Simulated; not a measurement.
# Se_P in GaP (F-43m), charge −1

Aim: the structure, spin and electronic states of Se_P in GaP (F-43m) with charge −1. The model is a cell of 54 host atoms with 1 P taken out and 1 Se put in.

Calculated with an electronic-structure code; plane-wave PAW DFT, r2SCAN and HSE06; relaxation and single points of a defect supercell at fixed charge in a uniform background.

## 1. Set-up

The cell holds 54 atoms: 27 Ga, 26 P and 1 Se. Its edges and angles: a = 11.565 Å, b = 11.565 Å, c = 11.565 Å, α = 60.0°, β = 60.0°, γ = 60.0°. It derives from GaP (space group F-43m). Nearest the centre at fractional (0.583, 0.583, 0.250): Se26 at 0.00 Å, Ga33 at 2.36 Å, Ga45 at 2.36 Å, Ga49 at 2.36 Å, Ga51 at 2.36 Å, P8 at 3.85 Å, P20 at 3.85 Å, P10 at 3.85 Å. The cell carries charge −1.

Coordinates:

```xyz
54
Lattice="0.0000 8.1774 8.1774 8.1774 0.0000 8.1774 8.1774 8.1774 0.0000" Properties=species:S:1:pos:R:3 pbc="T T T"
Ga    0.0000    0.0000    0.0000
P     4.0887    4.0887    4.0887
Ga    2.7258    2.7258    0.0000
P     6.8145    6.8145    4.0887
Ga    5.4517    5.4517    0.0000
P     9.5404    9.5404    4.0887
Ga    2.7258    0.0000    2.7258
P     6.8145    4.0887    6.8145
Ga    5.4516    2.7258    2.7258
P     9.5403    6.8145    6.8145
Ga    8.1774    5.4517    2.7258
P    12.2662    9.5404    6.8145
Ga    5.4517    0.0000    5.4517
P     9.5404    4.0887    9.5404
Ga    8.1774    2.7258    5.4517
P    12.2662    6.8145    9.5404
Ga   10.9033    5.4517    5.4517
P    14.9920    9.5404    9.5404
Ga    0.0000    2.7258    2.7258
P     4.0887    6.8145    6.8145
Ga    2.7258    5.4516    2.7258
P     6.8145    9.5403    6.8145
Ga    5.4517    8.1774    2.7258
P     9.5404   12.2662    6.8145
Ga    2.7258    2.7258    5.4516
Se    6.8145    6.8145    9.5403
Ga    5.4516    5.4516    5.4516
P     9.5403    9.5403    9.5403
Ga    8.1774    8.1774    5.4516
P    12.2662   12.2662    9.5403
Ga    5.4517    2.7258    8.1774
P     9.5404    6.8145   12.2662
Ga    8.1774    5.4516    8.1774
P    12.2662    9.5403   12.2662
Ga   10.9033    8.1774    8.1774
P    14.9920   12.2662   12.2662
Ga    0.0000    5.4517    5.4517
P     4.0887    9.5404    9.5404
Ga    2.7258    8.1774    5.4517
P     6.8145   12.2662    9.5404
Ga    5.4517   10.9033    5.4517
P     9.5404   14.9920    9.5404
Ga    2.7258    5.4517    8.1774
P     6.8145    9.5404   12.2662
Ga    5.4516    8.1774    8.1774
P     9.5403   12.2662   12.2662
Ga    8.1774   10.9033    8.1774
P    12.2662   14.9920   12.2662
Ga    5.4517    5.4517   10.9033
P     9.5404    9.5404   14.9920
Ga    8.1774    8.1774   10.9033
P    12.2662   12.2662   14.9920
Ga   10.9033   10.9033   10.9033
P    14.9920   14.9920   14.9920
```

The host's dielectric constants go in as inputs: 10.68 for the electrons alone, 12.72 with the ions, computed on the host (DFPT, PBEsol).

The cell's shortest repeat is 11.6 Å.

## 2. Relaxation, r2SCAN

Each atom starts 0.05 Å or so off its site in a random direction: a symmetric start keeps its symmetry, and would miss off-centre moves and Jahn–Teller distortions. Forces are taken on a 2×2×2 shifted mesh. The cell holds 1 electron more than the neutral one, with a uniform background that keeps it neutral on the whole.

The input, qm1.relax/input.yaml:

```yaml
crystal:
  lattice:
    - [0.0, 2.7258125, 2.7258125]
    - [2.7258125, 0.0, 2.7258125]
    - [2.7258125, 2.7258125, 0.0]
  atoms:
    - { symbol: Ga, position: [0.0, 0.0, 0.0] }
    - { symbol: P, position: [0.75, 0.75, 0.75] }
  supercell: [3, 3, 3]
  defects: [{ substitution: { at: 25, symbol: Se } }]
total_charge: -1
basis:
  ecutwfc: 500
  xc_grid: 2
hamiltonian:
  xc: r2scan
  pseudopotentials: { kind: paw, paw: { folder: soft_1 } }
kpoints:
  mp_grid: { grid: [2, 2, 2], shift: [0.5, 0.5, 0.5] }
scf:
  occupations: { method: fixed }
  max_iter: 60
output:
  forces: true
  charged_corrections:
    epsilon: 10.68
    static_epsilon: 12.72
    defect_position: [0.583333, 0.583333, 0.25]
relax:
  f_tol: 0.02
  max_steps: 60
  random_displacement: { amplitude: 0.05, seed: 153 }
checkpoint:
  write: "../qm1.relax.run"
  compress: false
  write_wavefunctions: true
  write_every: 100000
```

Started as:

```sh
$ dft run input.yaml --threads 32 --pin off --max-ram 84787MiB --backend cuda --events-out ev --progress --plain --runs-dir out --max-vram 78GiB
```

Numbers of over 12 decimals in the logs are rounded to 6 here.

Log:

```text
[... repeated set-up lines and file paths are left out, and long positions are rounded to six places ...]
Engine: dft, aarch64-unknown-linux-gnu
Pseudopotentials: kind: paw
Pseudopotential: Ga, paw, valence charge 13, recommended cutoff 500 eV (meta_gga), soft_1/Ga.paw
Pseudopotential: P, paw, valence charge 5, recommended cutoff 500 eV (meta_gga), soft_1/P.paw
Pseudopotential: Se, paw, valence charge 16, recommended cutoff 500 eV (meta_gga), soft_1/Se.paw
Functional definition: r2SCAN
  parameter k0 = 0.174
  parameter k1 = 0.065
  parameter a1 = 4.9479
  exchange = r2scan_x(k0 = k0, k1 = k1, a1 = a1)
  correlation = r2scan_c
[...]
Crystal: 54 atoms, lattice volume = 1093.658 Å³
Basis set: ecut = 500 eV, 27725 PW (Γ), exchange–correlation on 180×180×180 points (8 copies of the dense FFT grid, shifted against one another)
Bands: 303, of which v1, the nominal top of the filled ones, is band 249 counted from 1 (248 counted from 0)
Symmetry: 1 space group operations
k-points: 4 of 8 (time reversal used)
Non-local potential: Ga, projectors of the file, l = 0: 2, l = 1: 2, l = 2: 3, l = 3: 1
Non-local potential: P, projectors of the file, l = 0: 2, l = 1: 2, l = 2: 1
Non-local potential: Se, projectors of the file, l = 0: 2, l = 1: 2, l = 2: 3, l = 3: 1
PAW form: soft (Blöchl's): semilocal exchange-correlation on the pseudo side does not see the compensation charge
PAW frozen core: Ga, regenerated for the run's functional (the file was generated under x = pbe(κ = 0.804, μ = 0.219515), c = pbe(β = 0.066725))
PAW frozen core: P, regenerated for the run's functional (the file was generated under x = pbe(κ = 0.804, μ = 0.219515), c = pbe(β = 0.066725))
PAW frozen core: Se, regenerated for the run's functional (the file was generated under x = pbe(κ = 0.804, μ = 0.219515), c = pbe(β = 0.066725))
PAW one-centre angular grid: Ga, 590 points (default); XC on 160 Gauss nodes
PAW one-centre angular grid: P, 302 points (default); XC on 160 Gauss nodes
PAW one-centre angular grid: Se, 590 points (default); XC on 160 Gauss nodes
Initial density: superposition of atomic densities (chi_scale 0.1, normalization cell, long waves kept (reshape's long-wave potential 0.23 eV rms))
Initial wavefunctions: pseudopotential atomic-orbital guess
[...]
Functional: x = r2scan, c = r2scan; τ floored in thin density (d = 2e-4 eV/Å³)
SCF iter   1: F=—  HF=-127574.500078 eV  |Δ(HF+E_count)|=         —  Δρ=4.87e-2  dr2=3.45e1  dr2_τ=5.14e-1  Hψ=3693
preconditioner: auto → Resta (q_TF=auto, 2.393 Å⁻¹)  ε∞=4.0  [insulator: Δε(μ)=0.034 eV  Ē_g=14.424 eV  n_scr=258 (ndim 8)  ℏωp=24.8 eV  f_vac=0.000  ε∞_Penn≈4.0]
SCF iter   2: F=—  HF=-127570.594538 eV  |Δ(HF+E_count)|=    3.91e0  Δρ=2.81e-2  dr2=6.86e0  dr2_τ=4.99e-2  Hψ=2374
[...]
SCF iter   9: F=-127570.853729 eV  HF=-127570.853731 eV  |Δ(HF+E_count)|=   3.43e-6  Δρ=1.52e-5  dr2=2.10e-6  dr2_τ=3.05e-8  Hψ=4238
SCF 1 converged in 9 iterations: F = -127570.853729 eV  dr2 = 2.10e-6
  greatest PAW one-centre occupation: 1.000 electrons in one spin orbital (limit 2), on the Se atom at site 25 (counted from 0), in its partial waves of l = 2
relax step   1: F+E_penalty+E_count = -127570.85372912 eV  Δ(F+E_penalty+E_count) = +0.000e0 eV  max|allowed force component| = 1.727e0 eV/Å  Δτ_max = 0.0000 Å  (9 SCF iters, dr2 threshold 1.00e-5 eV, accepted)
[... the SCF cycles and remarks between the steps are left out from here to the last step ...]
relax step   2: F+E_penalty+E_count = -127572.09702819 eV  Δ(F+E_penalty+E_count) = -1.243e0 eV  max|allowed force component| = 5.294e-1 eV/Å  Δτ_max = 0.1531 Å  (6 SCF iters, dr2 threshold 1.00e-4 eV, accepted)
relax step   3: F+E_penalty+E_count = -127572.23105742 eV  Δ(F+E_penalty+E_count) = -1.340e-1 eV  max|allowed force component| = 9.315e-2 eV/Å  Δτ_max = 0.0712 Å  (6 SCF iters, dr2 threshold 1.75e-5 eV, accepted)
relax step   4: F+E_penalty+E_count = -127572.23045994 eV  Δ(F+E_penalty+E_count) = +5.975e-4 eV  max|allowed force component| = 1.106e-1 eV/Å  Δτ_max = 0.0174 Å  (6 SCF iters, dr2 threshold 5.42e-7 eV, rejected (line search))
[...]
SCF iter   1: F=—  HF=-127572.228287 eV  |Δ(HF+E_count)|=         —  Δρ=6.57e-4  dr2=2.36e-3  dr2_τ=2.44e-3  Hψ=2814
[...]
SCF iter   7: F=-127572.234046 eV  HF=-127572.234046 eV  |Δ(HF+E_count)|=   8.90e-8  Δρ=1.31e-6  dr2=1.55e-8  dr2_τ=4.18e-10  Hψ=4309
SCF 5 converged in 7 iterations: F = -127572.234046 eV  dr2 = 1.55e-8
relax step   5: F+E_penalty+E_count = -127572.23404639 eV  Δ(F+E_penalty+E_count) = -2.989e-3 eV  max|allowed force component| = 1.138e-2 eV/Å  Δτ_max = 0.0085 Å  (7 SCF iters, accepted)
[...]
NSCF: frozen V_eff on 4 k-points
the band table was solved once a step of the walk had ended and its energy, with any forces and stress, was formed, with the checks that follow a solve (5838 applications of the Hamiltonian). They found nothing against the state; [...]
[...]
iter 1 solved again at ethr=3.18e-12 eV; its pass at ethr=3.10e-3 eV (dr2=1.58e-8 eV) is discarded
SCF iter   1: F=—  HF=-127572.234046 eV  |Δ(HF+E_count)|=         —  Δρ=1.31e-6  dr2=1.55e-8  dr2_τ=4.18e-10  Hψ=4348
[...]
SCF iter   2: F=-127572.234046 eV  HF=-127572.234046 eV  |Δ(HF+E_count)|=   8.45e-9  Δρ=8.05e-7  dr2=5.69e-9  dr2_τ=7.15e-11  Hψ=3221
SCF 6 converged in 2 iterations: F = -127572.234046 eV  dr2 = 5.69e-9
[...]
NSCF: frozen V_eff on 4 k-points
the band table was solved once a step of the walk had ended and its energy, with any forces and stress, was formed, with the checks that follow a solve (4298 applications of the Hamiltonian). They found nothing against the state; [...]
SCF converged after 2 iterations
Free energy (F): -127572.234046 eV
Harris-Foulkes:  -127572.234046 eV  (|F-HF|=5.49e-9)
Internal energy: -127572.234046 eV  (E = F + TS)
E sigma→0 (E₀):  -127572.234046 eV
Fermi energy:    8.911297 eV
--- Per-component energies (eV) ---
  E_band       = -2216.454841
  E_kinetic    = 4919.041813
  E_local      = -48232.200107  (includes V_loc(G=0)·N_el)
  E_nonlocal   = -1979.927094
  E_hartree    = 29049.790234
  E_xc         = -3417.722975
  E_vxc        = -3371.216091  (∫ρ·V_xc dr)
  E_paw        = -71046.629149  (= ΣΔE_a)
  E_vpaw       = -11813.774848  (= ΣTr[D̂ρ^β])
  E_aug_tail   = 0.000831  (compensation charges beyond the density's cutoff)
  E_vtau       = 162.040552  (kinetic-family band-sum trace: ∫τ·v_τ [+ j·A + Jᵃ·Aᵃ] dr)
  E_ewald      = -36842.828177
  E_core_change = -21.759422  (= ΣΔE_core)
  E_smearing   = -0.000000  (= −TS)
  E_closure    = 0.000000  (closes the sum)
  E_deformation_potential = -13.532816  (in the stress; not in F)
  Σ components = -127572.234046   (vs F -127572.234046, Δ=0.00e0)
--- Forces (eV/Å), atoms counted from 1 ---
  atom   1  Ga     0.00278978    -0.00138841    -0.00298381
  atom   2  P     -0.00260112     0.00045141    -0.00007500
  [... 4 atoms left out ...]
  [... 48 more lines of this table ...]
  max |Σ_I F_I| component: 7.41e-4 eV/Å
--- Charged-cell corrections in eV (Makov–Payne, q = -1.000 e, ε = 12.720) ---
  F (periodic)     = -127572.234046  (uncorrected; the corrections below are reported, never added to it)
  E_corr1          = +0.158677  (monopole, q²α_M/2εL)
  F Makov-Payne    = -127572.075369  (F + E_corr1; no measured alignment; for a localised charge, not one spread in a band: unchecked)
  no potential alignment in this run, which stands beside a crystal: run the host's input off dft write-host-input, and read the two finished runs by dft place-levels (neither reads a slab, a wire or a sheet, whose cell leaves a vacuum)
--- Band table (eV) ---
  k-point 0: bands = ["-41.6843", "-41.6842", "-41.6777", "-41.6758", "-41.6757", "-8.4346", "-8.2358", "-8.2358", "-8.2214", "-8.2071", [... rest cut ...]
  k-point 1: bands = ["-41.6843", "-41.6842", "-41.6777", "-41.6758", "-41.6757", "-8.4347", "-8.2363", "-8.2357", "-8.2215", "-8.2073", [... rest cut ...]
--- Relaxed structure (5 steps of the walk, 4 accepted, 0 SCFs on fresh bases) ---
  F+E_penalty+E_count = -127572.23404639 eV   max|allowed force component| = 1.138e-2 eV/Å
  atoms:
    - { symbol: Ga, position: [0.000379, -0.000393, -7.925008314290455e-6] }
    - { symbol: P, position: [0.250074, 0.249543, 0.249642] }
    [... 4 atoms left out ...]
  [... 48 more lines of this table ...]
```

Wall time 8.5 s (1 × NVIDIA GB200 with 32 threads of Arm Neoverse V2, shared host); peak memory 3 GiB; 33 s of CPU time.

The steps of the relaxation:

```tsv
step	energy less that of the first step (eV)	largest force component (eV/Å)
1	0.0000	1.7268
2	-1.2433	0.5294
3	-1.3773	0.0932
4	-1.3767	0.1106
5	-1.3803	0.0114
```

Relaxation step 4 was tried and not accepted.

The atoms that moved most (Å, from the sites as typed, ahead of the random displacement, the mean shift of all atoms taken out):

```tsv
atom	dx	dy	dz	length
Ga51	0.107	0.107	0.106	0.185
Ga33	0.103	-0.087	-0.085	0.159
Ga49	-0.086	-0.085	0.103	0.159
Ga45	-0.083	0.100	-0.082	0.154
P28	0.009	0.010	-0.016	0.021
P32	0.010	-0.013	0.010	0.020
P8	-0.014	-0.009	-0.010	0.020
P44	-0.014	0.009	0.011	0.020
```

The largest force component ends at 0.0114 eV/Å, within the tolerance of 0.02 eV/Å. The energy fell by 1.38 eV, counted from the randomly displaced start.

Neighbours of Se26 at the end:

```tsv
atom	distance (Å)
Ga49	2.520
Ga45	2.520
Ga33	2.521
Ga51	2.538
P32	3.861
P28	3.863
P44	3.863
P36	3.866
P14	3.867
P48	3.868
P10	3.869
P22	3.870
P38	3.870
P30	3.873
P8	3.874
P20	3.876
```

(Continued in part 2 of 2.)

[Logs are printed without paths, hosts, clocks, repeated set-up lines and the standing remarks that a program may print on its own settings, such as how far it seeks lower states.]

[Hosts, paths, dates, database ids (printed as entryN), source tags and the programs' standing remarks are cut or masked in the printed files.]

[A defect's name tells the site on which it was built; relaxed atoms can leave that site.]

[For some hosts the program warned that the k-mesh of the response run may be too coarse for force constants and the static dielectric constant; such warnings are not shown here.]
